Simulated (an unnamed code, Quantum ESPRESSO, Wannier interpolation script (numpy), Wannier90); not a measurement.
# FeCo: anomalous Hall and Nernst conductivities from Wannier functions, part 2 of 3

How large a transverse current does the Berry curvature of FeCo drive, and how does it follow the filling?

Quantum ESPRESSO and Wannier90; PBEsol, plane waves, spinors with spin–orbit coupling; Wannier interpolation.

So far. Step 2 (The state with spin–orbit coupling): The run ends ferromagnetic, in the typed pattern.

## (7) Check of the interpolation

Level of this step: PBEsol plane-wave DFT on spinors with spin-orbit coupling, PseudoDojo norm-conserving fully relativistic potentials; Wannier interpolation (Wannier90).

Before any sum the model is held against the path.

w.win reads:

```
(the same file with)
geninterp = true
```

On the command line:

```
OMP_NUM_THREADS=1 postw90.x w > geninterp.out
```

What it wrote:

```text
[excerpt: banners, tables of k-points and intermediate centres left out]
                                    SYSTEM
                                    ------
                              Lattice Vectors (Ang)
                    a_1     2.857000   0.000000   0.000000
                    a_2     0.000000   2.857000   0.000000
                    a_3     0.000000   0.000000   2.857000
                   Unit Cell Volume:      23.32012  (Ang^3)
                        Reciprocal-Space Vectors (Ang^-1)
                    b_1     2.199225   0.000000   0.000000
                    b_2     0.000000   2.199225   0.000000
                    b_3     0.000000   0.000000   2.199225
 *----------------------------------------------------------------------------*
 |   Site       Fractional Coordinate          Cartesian Coordinate (Ang)     |
 +----------------------------------------------------------------------------+
 | fe   1   0.50000   0.50000   0.50000   |    1.42850   1.42850   1.42850    |
 | co   1   0.00000   0.00000   0.00000   |    0.00000   0.00000   0.00000    |
 *----------------------------------------------------------------------------*
 *-------------------------------- POSTW90 -----------------------------------*
 |  Number of Wannier Functions               :                36             |
 |  Number of electrons per state             :                 1             |
 |  Scissor shift applied to conduction bands :             0.000             |
 |  Number of valence bands                   :       not defined             |
 |  Fermi energy (eV)                         :             0.000             |
 |  Output verbosity (1=low, 5=high)          :                 1             |
 |  Timing Level (1=low, 5=high)              :                 1             |
[... cut ...]
 |  Global interpolation k-points defined     :                 F             |
 *----------------------------------------------------------------------------*
 *----------------------------------------------------------------------------*
 *------------------------Generic Band Interpolation--------------------------*
 |  Compute Properties at given k-points      :                 T             |
 |  Calculate band gradients                  :                 F             |
 |  Write data into a single file             :                 T             |
 *----------------------------------------------------------------------------*
 *---------------------------------- K-MESH ----------------------------------*
 +----------------------------------------------------------------------------+
 |                    Distance to Nearest-Neighbour Shells                    |
 |                    ------------------------------------                    |
 |          Shell             Distance (Ang^-1)          Multiplicity         |
 |          -----             -----------------          ------------         |
 +----------------------------------------------------------------------------+
 | The b-vectors are chosen automatically                                     |
 | The following shells are used:                       1                     |
 +----------------------------------------------------------------------------+
 |                        Shell   # Nearest-Neighbours                        |
 |                        -----   --------------------                        |
 |                          1               6                                 |
 +----------------------------------------------------------------------------+
 | Completeness relation is fully satisfied [Eq. (B1), PRB 56, 12847 (1997)]  |
 +----------------------------------------------------------------------------+
 |                  b_k Vectors (Ang^-1) and Weights (Ang^2)                  |
 |                  ----------------------------------------                  |
 |            No.         b_k(x)      b_k(y)      b_k(z)        w_b           |
 |            ---        --------------------------------     --------        |
 +----------------------------------------------------------------------------+
 |                           b_k Directions (Ang^-1)                          |
 |                           -----------------------                          |
 |            No.           x           y           z                         |
 |            ---        --------------------------------                     |
 +----------------------------------------------------------------------------+
 Reading restart information from file w.chk :
 written on   at 23:30:29 ... done
 *---------------------------------------------------------------------------*
 |                      Generic Band Interpolation routines                  |
 *---------------------------------------------------------------------------*
 |                                All done.                                  |
 *---------------------------------------------------------------------------*
 *===========================================================================*
 *===========================================================================*
 All done: postw90 exiting
```

Wannier model against the run's bands. The electronic bands at the labelled points (eV, zero at the Fermi level; # counts the bands kept):

| point | #14 | #15 | #16 | #17 | #18 | #19 | #20 | #21 |
| --- | --- | --- | --- | --- | --- | --- | --- | --- |
| Γ | -1.08 | -1.01 | -0.97 | -0.93 | 0.77 | 0.77 | 1.54 | 1.58 |
| halfway | -1.30 | -1.15 | -1.15 | -0.80 | 0.14 | 0.61 | 0.61 | 0.98 |
| X | -1.14 | -1.11 | -1.09 | -0.91 | -0.77 | -0.32 | -0.25 | -0.25 |
| halfway | -1.58 | -1.21 | -1.18 | -0.61 | -0.47 | 0.20 | 0.23 | 1.18 |
| M | -0.73 | -0.34 | -0.34 | -0.25 | -0.24 | 0.46 | 0.49 | 0.82 |
| halfway | -1.69 | -1.43 | -0.91 | -0.85 | 0.06 | 0.42 | 0.47 | 0.85 |
| Γ | -1.08 | -1.01 | -0.97 | -0.93 | 0.77 | 0.77 | 1.54 | 1.58 |
| halfway | -1.91 | -1.58 | -1.57 | -0.97 | 0.69 | 0.72 | 0.93 | 0.95 |
| R | -1.89 | -1.85 | -1.84 | 0.54 | 0.54 | 1.54 | 1.54 | 8.61 |
| halfway | -1.75 | -1.70 | -1.69 | 0.42 | 0.62 | 0.68 | 1.08 | 1.15 |
| X | -1.14 | -1.11 | -1.09 | -0.91 | -0.77 | -0.32 | -0.25 | -0.25 |

The same for DFT:

| point | #14 | #15 | #16 | #17 | #18 | #19 | #20 | #21 |
| --- | --- | --- | --- | --- | --- | --- | --- | --- |
| Γ | -1.08 | -1.01 | -0.97 | -0.93 | 0.77 | 0.77 | 1.54 | 1.58 |
| X | -1.14 | -1.11 | -1.08 | -0.93 | -0.78 | -0.32 | -0.25 | -0.24 |
| M | -0.73 | -0.32 | -0.32 | -0.23 | -0.22 | 0.46 | 0.49 | 0.82 |
| Γ | -1.08 | -1.01 | -0.97 | -0.93 | 0.77 | 0.77 | 1.54 | 1.58 |
| R | -1.89 | -1.85 | -1.85 | 0.53 | 0.53 | 1.53 | 1.53 | 7.39 |
| X | -1.14 | -1.11 | -1.08 | -0.93 | -0.78 | -0.32 | -0.25 | -0.24 |

This step gave:

* miss along the path near the Fermi energy, r.m.s.: 0.008 eV
* miss along the path near the Fermi energy, largest: 0.0849 eV

## (8) Interpolation on dense meshes

The Berry curvature peaks sharply where spin–orbit coupling splits states near the Fermi energy, so the sum is repeated on finer meshes, and a temperature smooths the occupation step.

A script takes Wannier90's subspace and gauge as they are, with no iterations of its own, and reads the exact spin matrices. Pairs of states closer than 0.02 eV are damped in the spin and orbital sums (the key broadening serves the optics alone). Meshes are rounded to multiples of the Wannier mesh, and the results are averaged over the point group, which imposes its zeros and equalities. Vectors are given as (σ_yz, σ_zx, σ_xy). The axis is that of the majority spin, which the programs print as a positive magnetization (up less down electrons); the magnetic moment of electrons points against their spin, so papers that count along it give the other sign.

berry.in reads:

```
seed = w
model = wannier90
reduce_mesh = true
fermi_energy = 18.20152
temperature = 300
threads = 4
electrons = 17
moments = 0.000 -0.000 2.846  -0.000 -0.000 1.807
meshes = 35 35 35  75 75 75  110 110 110
outer_window = 8.88 68.15
frozen_window = 8.88 21.2
broadening = 0.1
plane = -0.5 -0.5 -0.0  1 0 0  0 1 0
plane_points = 61
node_window = 0.2
node_mesh = 14
```

On the command line:

```
python berry.py berry.in
```

What it wrote:

```text
Wannier interpolation of Berry-phase quantities

 bands 74, functions 36, k-points 125 (5 5 5), neighbours 6
 states in the outer window: 64 to 73; frozen: 20 to 24
 subspace: Omega_I = 19.6500 A^2 [...]; least singular value of the projections 2.52e-01; [...]; share on the trial orbitals 0.9807
 total spread 35.9932 A^2
   n      centre (A)                     spread (A^2)
   1    1.4285    1.4285    1.4285     1.6543
   2    1.4285    1.4285    1.4285     1.6899
   3    1.4285    1.4285    1.4285     1.5855
   4    1.4285    1.4285    1.4285     1.6238
   5    1.4285    1.4285    1.4285     1.5855
   6    1.4285    1.4285    1.4285     1.6238
[...]
sums are averaged over 16 operations of the point group (8 with time reversal)
 Fermi level of the model for 17 electrons at 300 K: 18.2147 eV (+13 meV from the typed one)
 model ready after 81 s

 anomalous Hall conductivity at the Fermi level (S/cm)
   mesh            T = 0: yz          zx          xy    |  T: yz          zx          xy       seconds   points summed
   35   35   35          0.0         0.0      -220.2  |         0.0         0.0      -253.8     123.4     42875
   75   75   75          0.0         0.0      -296.0  |         0.0         0.0      -280.8     102.0     36000
  110  110  110          0.0         0.0      -269.3  |         0.0         0.0      -278.1     303.8    117000
 mesh 35 35 35: spin Hall z:xy x:yz y:zx       0.2     524.6     610.9; orbital    1712.7    1617.9    1624.3; Nernst   0.000   0.000   0.319
 mesh 75 75 75: spin Hall z:xy x:yz y:zx      -3.8     470.6     574.9; orbital    1668.1    1625.7    1581.0; Nernst   0.000   0.000   0.292
 mesh 110 110 110: spin Hall z:xy x:yz y:zx      -2.6     496.8     599.4; orbital    1696.2    1654.8    1609.4; Nernst   0.000   0.000   0.399
 largest part removed by the averaging on the shifted mesh 35 35 35 (noise of model and mesh): ahc 2, shc 74, ohc 61

 at the Fermi level, T = 300 K: states below 17.000, density of states 1.334 /eV a cell
 anomalous Nernst conductivity yz zx xy (A/(m K)):     0.000     0.000     0.399
 plasma energies xx yy zz (eV):    6.229    6.229    6.159
 spin moment of the model (muB):    0.000    0.000    4.590
 orbital moment about the atoms (muB):   0.0000   0.0000   0.1498
 spin Hall conductivity ((hbar/e) S/cm); rows current, columns field
   x         0.0        0.0        0.0
             0.0        0.0      496.8
             0.0     -599.4        0.0
   y         0.0        0.0     -496.8
             0.0        0.0        0.0
           599.4        0.0        0.0
   z         0.0       -2.6        0.0
             2.6        0.0        0.0
             0.0        0.0        0.0
 orbital (atom-centred) Hall conductivity ((hbar/e) S/cm); rows current, columns field
   x         0.0        0.0        0.0
             0.0        0.0     1654.8
             0.0    -1609.4        0.0
   y         0.0        0.0    -1654.8
             0.0        0.0        0.0
          1609.4        0.0        0.0
   z         0.0     1696.2        0.0
         -1696.2        0.0        0.0
             0.0        0.0        0.0
[...]
curvature map on 61 x 61 points: largest |Omega| x y z (A^2)        0.0        0.0       21.8

 touching points of neighbouring bands within 0.2 eV: 7 found (15 s; the search isn't exhaustive)
    k (fractional)              lower band  E-EF (eV)  Chern number
   0.3772  -0.0116   0.0000       19      -0.009 line or unresolved
  -0.0116   0.3772   0.0000       19      -0.009 line or unresolved
  -0.3602  -0.0163   0.0000       19       0.058 line or unresolved
  -0.0163  -0.3602   0.0000       19       0.058 line or unresolved
  -0.0121   0.3745   0.0000       19       0.001 line or unresolved
   0.3745  -0.0121   0.0000       19       0.001 line or unresolved
   0.0000   0.0000   0.4458       20      -0.178 line or unresolved

 done after 641 s
```

Elapsed: 11 min, on 4 threads; peak memory 0.59 GiB.

The model follows the run's bands within 1.5 eV of the Fermi energy to 8 meV r.m.s. and 85 meV at worst, inside the 50 and 400 meV that were set as limits.

On the meshes from coarse to fine the Hall conductivity along the spin axis at 300 K reads -254, -281 and -278 S/cm. The last step changes it by under 1 %, so at the Fermi energy the sum has settled for this model.

On the meshes from coarse to fine the spin Hall component z:xy at 300 K reads 0, -4 and -3 (hbar/e) S/cm. The value is small, and the last step changes it by about 1.

T = 300 K, mesh [110, 110, 110]. Anomalous Hall conductivity, xy against shift of the Fermi energy, zero at the neutral filling:

| shift of the Fermi energy (eV) | anomalous Hall conductivity, xy (S/cm) |
| --- | --- |
| -1.50 | 1350 |
| -1.40 | 306 |
| -1.30 | -183 |
| -1.20 | -407 |
| -1.10 | -525 |
| -1.00 | -264 |
| -0.90 | -288 |
| -0.80 | -236 |
| -0.65 | -139 |
| -0.55 | -134 |
| -0.45 | -130 |
| -0.35 | -155 |
| -0.25 | -225 |
| -0.15 | -229 |
| -0.05 | -245 |
| 0.00 | -278 |
| 0.05 | -296 |
| 0.15 | -198 |
| 0.25 | -4.6 |
| 0.35 | -589 |
| 0.45 | -671 |
| 0.55 | -342 |
| 0.65 | -219 |
| 0.80 | 178 |
| 0.90 | 372 |
| 1.00 | -78.7 |
| 1.10 | -74 |
| 1.20 | -66.9 |
| 1.30 | 106 |
| 1.40 | 137 |
| 1.50 | 62.6 |

Bands and moments of 0 K. Anomalous Nernst conductivity, xy against T:

| T (K) | anomalous Nernst conductivity, xy (A/(m K)) |
| --- | --- |
| 50 | 0.218 |
| 100 | 0.313 |
| 150 | 0.375 |
| 200 | 0.41 |
| 300 | 0.399 |
| 400 | 0.309 |
| 500 | 0.187 |

T = 300 K, mesh [110, 110, 110]. Table of spin Hall conductivity, z:xy by shift of the Fermi energy, zero at the neutral filling:

shift of the Fermi energy (eV), spin Hall conductivity, z:xy ((hbar/e) S/cm) and a bar from the least value:
```
    -1.50        226 ###############
    -1.40        126 #########
    -1.35         99 ########
    -1.25         95 #######
    -1.20         90 #######
    -1.10        158 ###########
    -1.00        202 #############
    -0.95        197 #############
    -0.85        189 ############
    -0.75         64 ######
    -0.70         37 ####
    -0.60         33 ####
    -0.55         29 ####
    -0.45         24 ###
    -0.35         29 ####
    -0.30         28 ####
    -0.20         -9 ##
    -0.10        -10 #
    -0.05         -7 ##
     0.00         -3 ##
     0.05         10 ###
     0.10         42 ####
     0.20        163 ###########
     0.30         65 ######
     0.35         20 ###
     0.45         39 ####
     0.55        140 ##########
     0.60        263 #################
     0.70        440 ##########################
     0.75        451 ###########################
     0.85        506 ##############################
     0.95        216 ##############
     1.00        109 ########
     1.10        -37 
     1.20         34 ####
     1.25         99 ########
     1.35        165 ###########
     1.40        190 #############
     1.50        230 ###############
```

The orbital current is built from atom-centred L of all projected shells; its size, and at times its sign, hang on that choice and on the model.

T = 300 K, mesh [110, 110, 110]. Table of orbital Hall conductivity, z:xy by shift of the Fermi energy, zero at the neutral filling:

| shift of the Fermi energy (eV) | orbital Hall conductivity, z:xy ((hbar/e) S/cm) |
| --- | --- |
| -1.50 | 1783 |
| -1.40 | 1901 |
| -1.30 | 1926 |
| -1.20 | 1862 |
| -1.10 | 1815 |
| -1.00 | 1618 |
| -0.90 | 1380 |
| -0.80 | 1057 |
| -0.65 | 1064 |
| -0.55 | 1158 |
| -0.45 | 1266 |
| -0.35 | 1390 |
| -0.25 | 1504 |
| -0.15 | 1610 |
| -0.05 | 1671 |
| 0.00 | 1696 |
| 0.05 | 1718 |
| 0.15 | 1766 |
| 0.25 | 1673 |
| 0.35 | 1453 |
| 0.45 | 1465 |
| 0.55 | 1294 |
| 0.65 | 1244 |
| 0.80 | 1036 |
| 0.90 | 703 |
| 1.00 | 706 |
| 1.10 | 1010 |
| 1.20 | 1394 |
| 1.30 | 1315 |
| 1.40 | 948 |
| 1.50 | 464 |

Sign(Ω) log10(1 + |Ω|/Å²), Ω along z of the filled states over k along [1.0, 0.0, 0.0] and k along [0.0, 1.0, 0.0].

Ten even steps from '_' (-0.49) to '@' (0.40), each cell a mean:
```
@@%%******++++++==__====++========++====__==++++++******%%@@
####************==..==++==..====..==++==..==************####
****************--::++++++========++++++::--****************
++********++**++====******++++++++******====++**++********++
++**************++++++**++++++++++++**++++++**************++
++++****++++**++++++++++++********++++++++++++**++++****++++
..::::--==++++++++++++++++++++++++++++++++++++++++==--::::..
------==++**++++++++++++++++++++++++++++++++++++**++==------
====++++****++++++++++++++++++++++++++++++++++++****++++====
++==..++++++++**++++++++++++++++++++++++++++**++++++++..==++
====--==++++++**++++++++++++++++++++++++++++**++++++==--====
====--==++++++**++++++++++++++++++++++++++++**++++++==--====
++==..++++++++**++++++++++++++++++++++++++++**++++++++..==++
====++++****++++++++++++++++++++++++++++++++++++****++++====
------==++**++++++++++++++++++++++++++++++++++++**++==------
..::::--==++++++++++++++++++++++++++++++++++++++++==--::::..
++++****++++**++++++++++++********++++++++++++**++++****++++
++**************++++++**++++++++++++**++++++**************++
++********++**++====******++++++++******====++**++********++
****************--::++++++========++++++::--****************
####************==..==++==..====..==++==..==************####
@@%%******++++++==__====++========++====__==++++++******%%@@
```
Columns: k along [1.0, 0.0, 0.0] from -0.5 to 0.5; rows upwards: k along [0.0, 1.0, 0.0] from -0.5 to 0.5.

Touching points found near the Fermi energy:

| k1 | k2 | k3 | lower band of the model | E - EF (eV) | Chern number (0: line or unresolved) |
| --- | --- | --- | --- | --- | --- |
| 0.3772 | -0.0116 | 0 | 19 | -0.009 | 0 |
| -0.0116 | 0.3772 | 0 | 19 | -0.009 | 0 |
| -0.3602 | -0.0163 | 0 | 19 | 0.058 | 0 |
| -0.0163 | -0.3602 | 0 | 19 | 0.058 | 0 |
| -0.0121 | 0.3745 | 0 | 19 | 0.001 | 0 |
| 0.3745 | -0.0121 | 0 | 19 | 0.001 | 0 |
| 0 | 0 | 0.4458 | 20 | -0.178 | 0 |

Lorentzian half width 0.1 eV; sound only where both levels lie in the frozen window. Table of interband conductivity by photon energy:

| photon energy (eV) | Re xx = Re yy (S/cm) | Re zz (S/cm) | Re xy (S/cm) | Im xy (S/cm) |
| --- | --- | --- | --- | --- |
| 0.0000 | 3389 | 3879 | -172 | 0 |
| 0.2500 | 2104 | 2360 | -133 | -25 |
| 0.5000 | 1464 | 1545 | -101 | -5 |
| 0.7500 | 2599 | 2630 | -94 | 112 |
| 1.0000 | 4738 | 4773 | -347 | 43 |
| 1.2500 | 4241 | 4251 | -304 | -60 |
| 1.5000 | 4994 | 4994 | -325 | -126 |
| 1.7500 | 5921 | 5931 | -291 | -237 |
| 2.0000 | 7031 | 7029 | -225 | -343 |
| 2.2500 | 8662 | 8624 | -61 | -407 |
| 2.5000 | 9481 | 9509 | 106 | -264 |
| 2.7500 | 8563 | 8570 | 44 | -203 |
| 3.0000 | 7386 | 7370 | 77 | -176 |
| 3.2500 | 6547 | 6523 | 87 | -164 |
| 3.5000 | 5742 | 5767 | 91 | -129 |
| 3.7500 | 4638 | 4645 | 93 | -95 |
| 4.0000 | 3820 | 3822 | 82 | -75 |
| 4.2500 | 3359 | 3357 | 66 | -68 |
| 4.5000 | 2988 | 2984 | 66 | -71 |
| 4.7500 | 2713 | 2712 | 73 | -64 |
| 5.0000 | 2657 | 2657 | 71 | -58 |
| 5.2500 | 2866 | 2868 | 77 | -57 |
| 5.5000 | 2846 | 2850 | 89 | -46 |
| 5.7500 | 2702 | 2705 | 92 | -38 |
| 6.0000 | 2852 | 2856 | 111 | -17 |

(Part 2 of 3 ends here.)

[Logs and program files are shortened in this print: banners, set-up blocks, solver, clock and traceback lines can be left out without a mark of their own.]

[Logs are printed without paths, hosts, clocks, repeated set-up lines and the standing remarks that a program may print on its own settings, such as how far it seeks lower states.]

[Hosts, paths, dates, database ids (printed as entryN), source tags and the programs' standing remarks are cut or masked in the printed files.]

[Where a cell is said to come from a database of computed structures, the database is the Materials Project.]

[Lattice constants of own cells that a recipe calls measured were typed without a cited source.]

[This study's Quantum ESPRESSO runs used version 7.5.]
